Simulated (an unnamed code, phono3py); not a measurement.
Computed results, one entry a study.

BAs (F-43m): lattice thermal conductivity. Symmetry: F-43m, No. 216, cubic system. The conventional cell has a = 4.732 Å, b = 4.732 Å, c = 4.732 Å, α = 90.00°, β = 90.00°, γ = 90.00°. Nearest to B lie 4 As at 2.05 Å. As has 4 B at 2.05 Å nearest. Farther neighbours are not listed. The calculation used DFT LDA, scalar-relativistic, plane waves, PAW; PAW set soft_1 in the unnamed code, with cutoff 420 eV, 6×6×6 k-mesh, fixed occupations, search for lower states off, third order supercell 3×3×3, pair cutoff 3.496 Å, distances inside cutoff 2, atoms in the supercell 54, q-mesh of the transport sums 23×23×23, isotopes natural, dipole term asked on, 6×6×6 q-mesh, PAW set soft 1 in one of its runs. The highest frequency is 741.1 cm⁻¹. The Debye temperature from the second moment is 936 K and the κ at 300 K (relaxation time) is 1477 W/m/K. The mean free path at half of κ is 1630 nm and the share of κ above the three lowest branches is 0. It took 6 runs, 19 min in all on 8 threads of Arm Neoverse V1, shared host (the runs of this entry). The lattice of BAs conducts 1477 W/(m K) at 300 K by LDA (mean over directions, relaxation-time solution). The full solution on the same constants gives 2435. Above 300 K the relaxation-time κ falls as T^-0.86. The program's warnings: phonon interpolation lacks quadrupole term and rigid motions undeclared. The first rung (16 atoms, cutoff 2.20 Å) gave 1020 W/(m K) by relaxation time for 0.21 times the cost of the last; short cutoffs miss scattering channels and can err either way, and the meshes changed too. A measured thermal conductivity near room temperature is 1160 W/m/K (arxiv:1910.02152); the calculated 2435 W/m/K differs by +110 %. The relaxed cell is 3 % smaller in volume than the database cell, which stiffens most phonons and usually raises κ; no run here tested that. Four-phonon, defect and boundary scattering, which are left out, would lower the calculated value; thermal expansion is left out too. The conductivities include the coherence part between close branches; the shares for grains, isotopes, branches and paths are of the relaxation-time populations alone. Cubic couplings among atoms farther apart than the pair cutoff are dropped, and neither the cutoff nor the q-mesh was shown to be converged here.

```xyz
2
Lattice="0.0000 2.3658 2.3658 2.3658 0.0000 2.3658 2.3658 2.3658 0.0000" Properties=species:S:1:pos:R:3 pbc="T T T"
B     0.0000    0.0000    0.0000
As    1.1829    1.1829    1.1829
```

[Logs are printed without paths, hosts, clocks, repeated set-up lines and the standing remarks that a program may print on its own settings, such as how far it seeks lower states.]

[Hosts, paths, dates, database ids (printed as entryN), source tags and the programs' standing remarks are cut or masked in the printed files.]

[A step with changed settings may run another functional than the one named; its input shows which.]
